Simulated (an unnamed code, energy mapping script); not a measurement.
# CoO: energy mapping under PBE+U (4.2 eV)

How strongly do the moments of CoO couple under PBE+U (4.2 eV)? The plan is to run several orders and fit a Heisenberg model.

Program: the unnamed code. Level of theory: PBE with U = 4.2 eV on Co d, ortho-atomic projectors, D4 dispersion, SCF threshold 1e-05 eV; plane waves, U on orthogonalised atomic orbitals unless named otherwise, collinear spin, no spin–orbit coupling. Results are calculated unless marked as measured.

Most raw output is cut from this account.

## 1. Starting point

It takes space group R-3m (No. 166, trigonal). The conventional cell has a = 3.011 Å, b = 3.011 Å, c = 7.320 Å, α = 90.00°, β = 90.00°, γ = 120.00°. Co has 6 O at 2.12 Å nearest. Nearest to O lie 6 Co at 2.12 Å. Farther neighbours and most contacts between anions are not listed.

The cell comes from a database of computed structures, and need not be the one that the compound takes in experiment.

A Hubbard U penalises fractional filling of the shell. It raises the cost of virtual hops to the neighbours, so couplings that rest on such hops usually weaken. Settings are also changed on purpose: D4 dispersion, SCF threshold 1e-05 eV.

## 2. Seed run in the crystal's own cell

A corrected shell can settle in several orbital fillings. One parallel run, with an occupation width a fifth wider than the orders use, therefore is to supply the occupation matrices. All orders start from them.

Input file input.yaml:

```yaml
crystal:
  lattice:
    - [1.505469545, 0.869183247, 2.439926906]
    - [-1.505469545, 0.869183247, 2.439926906]
    - [0.0, -1.738366494, 2.439926906]
  atoms:
    - { symbol: Co, position: [0.0, 0.0, 0.0], spin: 3.0 }
    - { symbol: O, position: [0.5, 0.5, 0.5] }
magnetization:
  spin_polarized: true
kpoints:
  mp_grid: { grid: [10, 10, 10] }
hamiltonian:
  xc: pbe
  hubbard:
    sites: [{ species: Co, l: d, u_eff: 4.2 }]
    projectors: ortho-atomic
  dispersion: d4
scf:
  occupations: { method: fermi_dirac, width: 0.06 }
  convergence: { dr2_threshold: 1.0e-05 }
output:
  eigenvalues: true
```

Run with:

```bash
> dft run input.yaml --threads 4 --pin off --max-ram 8192MiB --backend cpu --events-out ev --progress --plain --runs-dir out
```

Run time: 35 s. Hardware: 4 threads of Arm Neoverse V1, shared host; peak memory 0.97 GiB.

The run finished with changed settings (disp = "d4" and dr2 = 1e-05); it serves as a test.

## 3. Run 1 (parallel; cell A, 4 atoms)

Each cell gets its own parallel run on the same mesh, so that most of the mesh error cancels in the differences.

Input file input.yaml:

```yaml
crystal:
  lattice:
    - [1.505469545, 0.869183247, 2.439926906]
    - [1.505469545, -0.869183247, -2.439926906]
    - [-1.505469545, 4.345916235, -2.439926906]
  atoms:
    - { symbol: Co, position: [0.0, 0.5, 0.5], spin: 3.0 }
    - { symbol: Co, position: [0.0, 0.0, 0.0], spin: 3.0 }
    - { symbol: O, position: [0.5, 0.75, 0.25] }
    - { symbol: O, position: [0.5, 0.25, 0.75] }
magnetization:
  spin_polarized: true
kpoints:
  mp_grid: { grid: [10, 10, 10] }
hamiltonian:
  xc: pbe
  hubbard:
    sites:
      - { species: Co, l: d, u_eff: 4.2 }
      - { site: 0, l: d, u_eff: 4.2, starting_ns: [{ spin: up, occupation_matrix: co1_major }, { spin: down, occupation_matrix: co1_minor }] }
      - { site: 1, l: d, u_eff: 4.2, starting_ns: [{ spin: up, occupation_matrix: co1_major }, { spin: down, occupation_matrix: co1_minor }] }
    projectors: ortho-atomic
    occupation_matrices:
      co1_major:
        matrix:
          - [0.999, 0.0, 0.0, 0.0, 0.0]
          - [0.0, 0.998, 0.0, 0.0, -0.001]
          - [0.0, 0.0, 0.998, -0.001, 0.0]
          - [0.0, 0.0, -0.001, 0.998, 0.0]
          - [0.0, -0.001, 0.0, 0.0, 0.998]
      co1_minor:
        matrix:
          - [0.852, 0.0, 0.299, -0.141, 0.0]
          - [0.0, 0.273, 0.0, 0.0, -0.317]
          - [0.299, 0.0, 0.218, -0.011, 0.0]
          - [-0.141, 0.0, -0.011, 0.103, 0.0]
          - [0.0, -0.317, 0.0, 0.0, 0.851]
  dispersion: d4
scf:
  occupations: { method: fermi_dirac, width: 0.05 }
  convergence: { dr2_threshold: 1.0e-05 }
output:
  eigenvalues: true
```

Wall time 14 s (4 threads); peak memory 0.78 GiB; 51 s of CPU time.

The run ends ferromagnetic.

## 4. Order 2: compensated +−, cell A of 4 atoms

This order reverses 6 of the 12 neighbours at 3.00 Å, 6 of the 6 neighbours at 4.25 Å and 12 of the 24 neighbours at 5.20 Å, counted for an average magnetic atom.

Edit input.yaml of step 3 so:

```diff
@@ -7,3 +7,3 @@
     - { symbol: Co, position: [0.0, 0.5, 0.5], spin: 3.0 }
-    - { symbol: Co, position: [0.0, 0.0, 0.0], spin: 3.0 }
+    - { symbol: Co, position: [0.0, 0.0, 0.0], spin: -3.0 }
     - { symbol: O, position: [0.5, 0.75, 0.25] }
@@ -20,3 +20,3 @@
       - { site: 0, l: d, u_eff: 4.2, starting_ns: [{ spin: up, occupation_matrix: co1_major }, { spin: down, occupation_matrix: co1_minor }] }
-      - { site: 1, l: d, u_eff: 4.2, starting_ns: [{ spin: up, occupation_matrix: co1_major }, { spin: down, occupation_matrix: co1_minor }] }
+      - { site: 1, l: d, u_eff: 4.2, starting_ns: [{ spin: up, occupation_matrix: co1_minor }, { spin: down, occupation_matrix: co1_major }] }
     projectors: ortho-atomic
```

Run time: 9 s. Hardware: 4 threads; peak memory 0.74 GiB.

The run ends antiferromagnetic, 88.40 meV a magnetic atom below the parallel order of its cell.

## 5. Order 3: parallel, cell B of 4 atoms

A new cell needs its own zero of energy.

This run holds the same structure in another cell (b 2.996 → 3.011 Å, c 5.206 → 4.247 Å, α 90.3 → 90.0°, β 106.5 → 90.4°, γ 119.7 → 90.0°).

Input file input.yaml:

```yaml
crystal:
  lattice:
    - [-1.505469545, -0.869183247, -2.439926906]
    - [-1.505469545, 2.607549741, 0.0]
    - [3.01093909, 1.738366494, -2.439926906]
  atoms:
    - { symbol: Co, position: [0.5, 0.5, 0.5], spin: 3.0 }
    - { symbol: Co, position: [0.0, 0.0, 0.0], spin: 3.0 }
    - { symbol: O, position: [0.5, 0.5, 0.0] }
    - { symbol: O, position: [0.0, 0.0, 0.5] }
magnetization:
  spin_polarized: true
kpoints:
  mp_grid: { grid: [9, 9, 6] }
hamiltonian:
  xc: pbe
  hubbard:
    sites:
      - { species: Co, l: d, u_eff: 4.2 }
      - { site: 0, l: d, u_eff: 4.2, starting_ns: [{ spin: up, occupation_matrix: co1_major }, { spin: down, occupation_matrix: co1_minor }] }
      - { site: 1, l: d, u_eff: 4.2, starting_ns: [{ spin: up, occupation_matrix: co1_major }, { spin: down, occupation_matrix: co1_minor }] }
    projectors: ortho-atomic
    occupation_matrices:
      co1_major:
        matrix:
          - [0.999, 0.0, 0.0, 0.0, 0.0]
          - [0.0, 0.998, 0.0, 0.0, -0.001]
          - [0.0, 0.0, 0.998, -0.001, 0.0]
          - [0.0, 0.0, -0.001, 0.998, 0.0]
          - [0.0, -0.001, 0.0, 0.0, 0.998]
      co1_minor:
        matrix:
          - [0.852, 0.0, 0.299, -0.141, 0.0]
          - [0.0, 0.273, 0.0, 0.0, -0.317]
          - [0.299, 0.0, 0.218, -0.011, 0.0]
          - [-0.141, 0.0, -0.011, 0.103, 0.0]
          - [0.0, -0.317, 0.0, 0.0, 0.851]
  dispersion: d4
scf:
  occupations: { method: fermi_dirac, width: 0.05 }
  convergence: { dr2_threshold: 1.0e-05 }
output:
  eigenvalues: true
```

Wall time 13 s (4 threads); peak memory 0.71 GiB; 47 s of CPU time.

The run ends ferromagnetic. For each magnetic atom its energy differs from the parallel run of the first cell by -0.25 meV, an error that one common reference would have brought in.

## 6. Compensated +− start in cell B (4 atoms)

This order reverses 8 of the 12 neighbours at 3.00 Å, 0 of the 6 neighbours at 4.25 Å and 16 of the 24 neighbours at 5.20 Å, counted for an average magnetic atom.

Edit input.yaml of step 5 so:

```diff
@@ -7,3 +7,3 @@
     - { symbol: Co, position: [0.5, 0.5, 0.5], spin: 3.0 }
-    - { symbol: Co, position: [0.0, 0.0, 0.0], spin: 3.0 }
+    - { symbol: Co, position: [0.0, 0.0, 0.0], spin: -3.0 }
     - { symbol: O, position: [0.5, 0.5, 0.0] }
@@ -20,3 +20,3 @@
       - { site: 0, l: d, u_eff: 4.2, starting_ns: [{ spin: up, occupation_matrix: co1_major }, { spin: down, occupation_matrix: co1_minor }] }
-      - { site: 1, l: d, u_eff: 4.2, starting_ns: [{ spin: up, occupation_matrix: co1_major }, { spin: down, occupation_matrix: co1_minor }] }
+      - { site: 1, l: d, u_eff: 4.2, starting_ns: [{ spin: up, occupation_matrix: co1_minor }, { spin: down, occupation_matrix: co1_major }] }
     projectors: ortho-atomic
```

The job ended after 8 s (4 threads; peak memory 0.68 GiB; 31 s of CPU time).

The run ends antiferromagnetic, 13.46 meV a magnetic atom above the parallel order of its cell.

## 7. Order 5: parallel, cell C of 6 atoms

The parallel order again, as the reference for this cell.

Input file input.yaml:

```yaml
crystal:
  lattice:
    - [-3.01093909, 0.0, 0.0]
    - [0.0, -3.476732988, -2.439926906]
    - [1.505469545, -0.869183247, 4.879853812]
  atoms:
    - { symbol: Co, position: [0.666666667, 0.666666667, 0.333333333], spin: 3.0 }
    - { symbol: Co, position: [0.0, 0.0, 0.0], spin: 3.0 }
    - { symbol: Co, position: [0.333333333, 0.333333333, 0.666666667], spin: 3.0 }
    - { symbol: O, position: [0.0, 0.5, 0.0] }
    - { symbol: O, position: [0.333333333, 0.833333333, 0.666666667] }
    - { symbol: O, position: [0.666666667, 0.166666667, 0.333333333] }
magnetization:
  spin_polarized: true
kpoints:
  mp_grid: { grid: [9, 7, 9] }
hamiltonian:
  xc: pbe
  hubbard:
    sites:
      - { species: Co, l: d, u_eff: 4.2 }
      - { site: 0, l: d, u_eff: 4.2, starting_ns: [{ spin: up, occupation_matrix: co1_major }, { spin: down, occupation_matrix: co1_minor }] }
      - { site: 1, l: d, u_eff: 4.2, starting_ns: [{ spin: up, occupation_matrix: co1_major }, { spin: down, occupation_matrix: co1_minor }] }
      - { site: 2, l: d, u_eff: 4.2, starting_ns: [{ spin: up, occupation_matrix: co1_major }, { spin: down, occupation_matrix: co1_minor }] }
    projectors: ortho-atomic
    occupation_matrices:
      co1_major:
        matrix:
          - [0.999, 0.0, 0.0, 0.0, 0.0]
          - [0.0, 0.998, 0.0, 0.0, -0.001]
          - [0.0, 0.0, 0.998, -0.001, 0.0]
          - [0.0, 0.0, -0.001, 0.998, 0.0]
          - [0.0, -0.001, 0.0, 0.0, 0.998]
      co1_minor:
        matrix:
          - [0.852, 0.0, 0.299, -0.141, 0.0]
          - [0.0, 0.273, 0.0, 0.0, -0.317]
          - [0.299, 0.0, 0.218, -0.011, 0.0]
          - [-0.141, 0.0, -0.011, 0.103, 0.0]
          - [0.0, -0.317, 0.0, 0.0, 0.851]
  dispersion: d4
scf:
  occupations: { method: fermi_dirac, width: 0.05 }
  convergence: { dr2_threshold: 1.0e-05 }
output:
  eigenvalues: true
```

It took 21 s on 4 threads; peak memory 0.91 GiB.

The run ends ferromagnetic. For each magnetic atom its energy differs from the parallel run of the first cell by -0.06 meV, an error that one common reference would have brought in.

## 8. Run 6 (uncompensated ++−; cell C, 6 atoms)

This order reverses 6.67 of the 12 neighbours at 3.00 Å, 2.67 of the 6 neighbours at 4.25 Å and 8 of the 24 neighbours at 5.20 Å, counted for an average magnetic atom.

Edit input.yaml of step 7 so:

```diff
@@ -8,3 +8,3 @@
     - { symbol: Co, position: [0.0, 0.0, 0.0], spin: 3.0 }
-    - { symbol: Co, position: [0.333333333, 0.333333333, 0.666666667], spin: 3.0 }
+    - { symbol: Co, position: [0.333333333, 0.333333333, 0.666666667], spin: -3.0 }
     - { symbol: O, position: [0.0, 0.5, 0.0] }
@@ -23,3 +23,3 @@
       - { site: 1, l: d, u_eff: 4.2, starting_ns: [{ spin: up, occupation_matrix: co1_major }, { spin: down, occupation_matrix: co1_minor }] }
-      - { site: 2, l: d, u_eff: 4.2, starting_ns: [{ spin: up, occupation_matrix: co1_major }, { spin: down, occupation_matrix: co1_minor }] }
+      - { site: 2, l: d, u_eff: 4.2, starting_ns: [{ spin: up, occupation_matrix: co1_minor }, { spin: down, occupation_matrix: co1_major }] }
     projectors: ortho-atomic
```

Elapsed: 23 s, on 4 threads; peak memory 0.93 GiB; 88 s of CPU time.

The run ends ferrimagnetic, 35.13 meV a magnetic atom below the parallel order of its cell.

## 9. Order 7: parallel, cell D of 6 atoms

This run holds the same structure in another cell (a 3.011 → 2.996 Å, b 4.247 → 2.996 Å, c 5.180 → 7.369 Å, α 113.8 → 89.8°, β 106.9 → 89.8°, γ 90.0 → 60.3°).

Input file input.yaml:

```yaml
crystal:
  lattice:
    - [-1.505469545, -0.869183247, -2.439926906]
    - [1.505469545, -0.869183247, -2.439926906]
    - [0.0, -6.953465976, 2.439926906]
  atoms:
    - { symbol: Co, position: [0.666666667, 0.666666667, 0.333333333], spin: 3.0 }
    - { symbol: Co, position: [0.333333333, 0.333333333, 0.666666667], spin: 3.0 }
    - { symbol: Co, position: [0.0, 0.0, 0.0], spin: 3.0 }
    - { symbol: O, position: [0.0, 0.0, 0.5] }
    - { symbol: O, position: [0.666666667, 0.666666667, 0.833333333] }
    - { symbol: O, position: [0.333333333, 0.333333333, 0.166666667] }
magnetization:
  spin_polarized: true
kpoints:
  mp_grid: { grid: [10, 10, 4] }
hamiltonian:
  xc: pbe
  hubbard:
    sites:
      - { species: Co, l: d, u_eff: 4.2 }
      - { site: 0, l: d, u_eff: 4.2, starting_ns: [{ spin: up, occupation_matrix: co1_major }, { spin: down, occupation_matrix: co1_minor }] }
      - { site: 1, l: d, u_eff: 4.2, starting_ns: [{ spin: up, occupation_matrix: co1_major }, { spin: down, occupation_matrix: co1_minor }] }
      - { site: 2, l: d, u_eff: 4.2, starting_ns: [{ spin: up, occupation_matrix: co1_major }, { spin: down, occupation_matrix: co1_minor }] }
    projectors: ortho-atomic
    occupation_matrices:
      co1_major:
        matrix:
          - [0.999, 0.0, 0.0, 0.0, 0.0]
          - [0.0, 0.998, 0.0, 0.0, -0.001]
          - [0.0, 0.0, 0.998, -0.001, 0.0]
          - [0.0, 0.0, -0.001, 0.998, 0.0]
          - [0.0, -0.001, 0.0, 0.0, 0.998]
      co1_minor:
        matrix:
          - [0.852, 0.0, 0.299, -0.141, 0.0]
          - [0.0, 0.273, 0.0, 0.0, -0.317]
          - [0.299, 0.0, 0.218, -0.011, 0.0]
          - [-0.141, 0.0, -0.011, 0.103, 0.0]
          - [0.0, -0.317, 0.0, 0.0, 0.851]
  dispersion: d4
scf:
  occupations: { method: fermi_dirac, width: 0.05 }
  convergence: { dr2_threshold: 1.0e-05 }
output:
  eigenvalues: true
```

It took 11 s on 4 threads; peak memory 0.75 GiB; 41 s of CPU time.

The run ends ferromagnetic. For each magnetic atom its energy differs from the parallel run of the first cell by -0.02 meV, an error that one common reference would have brought in.

## 10. Run 8 (uncompensated ++−; cell D, 6 atoms)

This order reverses 4 of the 12 neighbours at 3.00 Å, 4 of the 6 neighbours at 4.25 Å and 12 of the 24 neighbours at 5.20 Å, counted for an average magnetic atom.

Edit input.yaml of step 9 so:

```diff
@@ -8,3 +8,3 @@
     - { symbol: Co, position: [0.333333333, 0.333333333, 0.666666667], spin: 3.0 }
-    - { symbol: Co, position: [0.0, 0.0, 0.0], spin: 3.0 }
+    - { symbol: Co, position: [0.0, 0.0, 0.0], spin: -3.0 }
     - { symbol: O, position: [0.0, 0.0, 0.5] }
@@ -23,3 +23,3 @@
       - { site: 1, l: d, u_eff: 4.2, starting_ns: [{ spin: up, occupation_matrix: co1_major }, { spin: down, occupation_matrix: co1_minor }] }
-      - { site: 2, l: d, u_eff: 4.2, starting_ns: [{ spin: up, occupation_matrix: co1_major }, { spin: down, occupation_matrix: co1_minor }] }
+      - { site: 2, l: d, u_eff: 4.2, starting_ns: [{ spin: up, occupation_matrix: co1_minor }, { spin: down, occupation_matrix: co1_major }] }
     projectors: ortho-atomic
```

Elapsed: 16 s, on 4 threads; peak memory 0.77 GiB.

The run ends ferrimagnetic, 62.38 meV a magnetic atom below the parallel order of its cell.

## 11. Run 9 (parallel; cell E, 6 atoms)

This run holds the same structure in another cell (b 2.996 → 4.247 Å, c 7.369 → 5.206 Å, α 89.8 → 113.9°, β 89.8 → 106.5°, γ 60.3 → 90.4°).

Edit input.yaml of step 10 so:

```diff
@@ -3,4 +3,4 @@
     - [-1.505469545, -0.869183247, -2.439926906]
-    - [1.505469545, -0.869183247, -2.439926906]
-    - [0.0, -6.953465976, 2.439926906]
+    - [3.01093909, 1.738366494, -2.439926906]
+    - [1.505469545, -4.345916235, 2.439926906]
   atoms:
@@ -8,6 +8,6 @@
     - { symbol: Co, position: [0.333333333, 0.333333333, 0.666666667], spin: 3.0 }
-    - { symbol: Co, position: [0.0, 0.0, 0.0], spin: -3.0 }
-    - { symbol: O, position: [0.0, 0.0, 0.5] }
-    - { symbol: O, position: [0.666666667, 0.666666667, 0.833333333] }
-    - { symbol: O, position: [0.333333333, 0.333333333, 0.166666667] }
+    - { symbol: Co, position: [0.0, 0.0, 0.0], spin: 3.0 }
+    - { symbol: O, position: [0.666666667, 0.166666667, 0.333333333] }
+    - { symbol: O, position: [0.333333333, 0.833333333, 0.666666667] }
+    - { symbol: O, position: [0.0, 0.5, 0.0] }
 magnetization:
@@ -15,3 +15,3 @@
 kpoints:
-  mp_grid: { grid: [10, 10, 4] }
+  mp_grid: { grid: [9, 9, 9] }
 hamiltonian:
@@ -23,3 +23,3 @@
       - { site: 1, l: d, u_eff: 4.2, starting_ns: [{ spin: up, occupation_matrix: co1_major }, { spin: down, occupation_matrix: co1_minor }] }
-      - { site: 2, l: d, u_eff: 4.2, starting_ns: [{ spin: up, occupation_matrix: co1_minor }, { spin: down, occupation_matrix: co1_major }] }
+      - { site: 2, l: d, u_eff: 4.2, starting_ns: [{ spin: up, occupation_matrix: co1_major }, { spin: down, occupation_matrix: co1_minor }] }
     projectors: ortho-atomic
```

The job ended after 47 s (4 threads; peak memory 1.7 GiB).

The run ends ferromagnetic. For each magnetic atom its energy differs from the parallel run of the first cell by -0.03 meV, an error that one common reference would have brought in.

## 12. Run 10 (uncompensated ++−; cell E, 6 atoms)

Edit input.yaml of step 11 so:

```diff
@@ -8,3 +8,3 @@
     - { symbol: Co, position: [0.333333333, 0.333333333, 0.666666667], spin: 3.0 }
-    - { symbol: Co, position: [0.0, 0.0, 0.0], spin: 3.0 }
+    - { symbol: Co, position: [0.0, 0.0, 0.0], spin: -3.0 }
     - { symbol: O, position: [0.666666667, 0.166666667, 0.333333333] }
@@ -23,3 +23,3 @@
       - { site: 1, l: d, u_eff: 4.2, starting_ns: [{ spin: up, occupation_matrix: co1_major }, { spin: down, occupation_matrix: co1_minor }] }
-      - { site: 2, l: d, u_eff: 4.2, starting_ns: [{ spin: up, occupation_matrix: co1_major }, { spin: down, occupation_matrix: co1_minor }] }
+      - { site: 2, l: d, u_eff: 4.2, starting_ns: [{ spin: up, occupation_matrix: co1_minor }, { spin: down, occupation_matrix: co1_major }] }
     projectors: ortho-atomic
```

The job ended after 51 s (4 threads; peak memory 1.7 GiB).

The run ends ferrimagnetic, 35.21 meV a magnetic atom below the parallel order of its cell.

## 13. Mapping onto a Heisenberg model

Each energy difference is a sum of couplings weighted by the pairs that the order reverses. A few near shells are fitted to the differences by least squares. Energies are those extrapolated to zero occupation width, not the free energies F.

The orders side by side; each is measured from the parallel order in the same cell and on the same mesh:

```csv
order,atoms,energy (meV a magnetic atom),moments (μB),moments kept as typed,"opposed neighbours at 3.00, 4.25, 5.20 Å"
parallel in cell A,4,0.00,2.61,yes,"0, 0, 0"
compensated +− in cell A,4,-88.40,2.55,yes,"6, 6, 12"
parallel in cell B,4,0.00,2.61,yes,"0, 0, 0"
compensated +− in cell B,4,13.46,2.61,yes,"8, 0, 16"
parallel in cell C,6,0.00,2.61,yes,"0, 0, 0"
uncompensated ++− in cell C,6,-35.13,2.56 to 2.59,yes,"6.67, 2.67, 8"
parallel in cell D,6,0.00,2.61,yes,"0, 0, 0"
uncompensated ++− in cell D,6,-62.38,2.55 to 2.58,yes,"4, 4, 12"
parallel in cell E,6,0.00,2.61,yes,"0, 0, 0"
uncompensated ++− in cell E,6,-35.21,2.56 to 2.59,yes,"6.67, 2.67, 8"
```

Couplings from the energies, with E = −Σ J e·e over ordered pairs:

```
 pair  distance (Å)  neighbours  J (meV)
Co–Co          3.00          12     1.10
Co–Co          4.25           6    -8.21
Co–Co          5.20          24   -0.130
Co–Co          6.01          12   -0.300
```

A numerical setting here is looser than careful runs use (SCF threshold 1e-05 eV); how much that matters here was not tested apart from the other changes.

[Logs and program files are shortened in this print: banners, set-up blocks, solver, clock and traceback lines can be left out without a mark of their own.]

[Logs are printed without paths, hosts, clocks, repeated set-up lines and the standing remarks that a program may print on its own settings, such as how far it seeks lower states.]

[Hosts, paths, dates, database ids (printed as entryN), source tags and the programs' standing remarks are cut or masked in the printed files.]

[Where a cell is said to come from a database of computed structures, the database is the Materials Project.]
